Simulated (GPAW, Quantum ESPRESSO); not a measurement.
Consider Al (Aluminum, Fm-3m).

```
Al
1.0
     0.00000    2.02481    2.02481
     2.02481    0.00000    2.02481
     2.02481    2.02481    0.00000
Al
1
Direct
  0.00000 0.00000 0.00000
```

Absorber: atom 1, with 12 Al at 2.86 Å (cuboctahedral, site symmetry m-3m). Method: Quantum ESPRESSO XSpectra, LDA, excited-electron core hole (neutral cell), 16-atom cell with 7.0 Å between holes, 5×5×5 k points, dipole transitions, Lorentzian half width 0.3 eV up to 4 eV, rising linearly to 2.5 eV at 25 eV.

Question: Predict the near-edge structure at the Al K edge.

Main maxima up to 24 eV above the zero (height): 1.2 eV (0.96), 2.9 eV (1.27), 3.8 eV (1.21), 5.4 eV (1.44) and 11.0 eV (1.08). A K edge sees empty p states on the absorber. The total-energy difference is 1563.71 eV. One term is added: -13.88 eV, since the hole is spin-paired here and a spin-polarised one costs that much less in the free atom (computed apart). The photon energy is then 1549.83 eV. The tabulated edge of the element is 1559 eV. The functional leaves an error in such absolute values: in the free atom LDA prices this hole 7.2 eV below PBE (computed apart), and PBE is itself good to a few eV.

The Al K spectrum (energy from the energy zero of the input (xe0, at the border of filled and empty states); intensity scaled to a mean of 1 over the first 20 eV; the points at xe0, where the cut of filled states can leave a spike, are interpolated):

| E (eV) | intensity |
| --- | --- |
| -2.00 | 0.05 |
| -1.25 | 0.08 |
| -0.50 | 0.17 |
| 0.25 | 0.75 |
| 1.00 | 0.92 |
| 1.75 | 0.87 |
| 2.50 | 1.05 |
| 3.25 | 1.09 |
| 4.00 | 1.18 |
| 4.75 | 1.23 |
| 5.50 | 1.43 |
| 6.25 | 1.21 |
| 7.00 | 1.10 |
| 7.75 | 1.07 |
| 8.50 | 1.03 |
| 9.25 | 0.93 |
| 10.00 | 1.00 |
| 10.75 | 1.07 |
| 11.50 | 1.07 |
| 12.25 | 1.06 |
| 13.00 | 1.06 |
| 13.75 | 1.03 |
| 14.50 | 0.99 |
| 15.25 | 0.95 |
| 16.00 | 0.90 |
| 16.75 | 0.86 |
| 17.50 | 0.82 |
| 18.25 | 0.77 |
| 19.00 | 0.74 |
| 19.75 | 0.71 |
| 20.50 | 0.68 |
| 21.25 | 0.64 |
| 22.00 | 0.61 |
| 22.75 | 0.58 |
| 23.50 | 0.55 |
| 24.25 | 0.52 |
| 25.00 | 0.51 |
| 25.75 | 0.51 |
| 26.50 | 0.52 |
| 27.25 | 0.55 |
| 28.00 | 0.60 |
| 28.75 | 0.68 |
| 29.50 | 0.77 |
| 30.25 | 0.88 |
| 31.00 | 0.98 |
| 31.75 | 1.06 |

The structure is a published determination, not relaxed.

What the underlying runs cost (LDA, Al, cutoff 40 Ry), on shared hosts:

| program | run | atoms | k-mesh | core hole | hardware | wall time |
| --- | --- | --- | --- | --- | --- | --- |
| Quantum ESPRESSO's pw.x | SCF | 1 | 11×11×11 | – | 4 MPI ranks of Intel Xeon Platinum 8559C (Emerald Rapids) | 1.6 s |
| Quantum ESPRESSO's pw.x | SCF | 16 | 5×5×5 | XCH | 4 MPI ranks of Intel Xeon Platinum 8559C (Emerald Rapids) | 10 s |
| Quantum ESPRESSO's xspectra.x | a stored spectrum broadened anew | 16 | 5×5×5 | XCH | 1 thread of Intel Xeon Platinum 8559C (Emerald Rapids) | 1.7 s |

Each time is that of one step. Some steps read the files of earlier runs, which need not all be listed here.

[Banner, clock and machine lines of the logs are left out without a mark of their own.]

[Logs are printed without paths, hosts, clocks, repeated set-up lines and the standing remarks that a program may print on its own settings, such as how far it seeks lower states.]

[Hosts, paths, dates, database ids (printed as entryN), source tags and the programs' standing remarks are cut or masked in the printed files.]

[Lists of maxima count a maximum above −3 eV only where it reaches 4 % of the highest in the window and stands out from its surroundings by 2 % of it (1.5 % where it reaches 55 %); shoulders and weaker maxima are passed over, and of the rest the first, up to two pre-edge ones and the few strongest are named.]

[This study's Quantum ESPRESSO runs used version 7.5.]
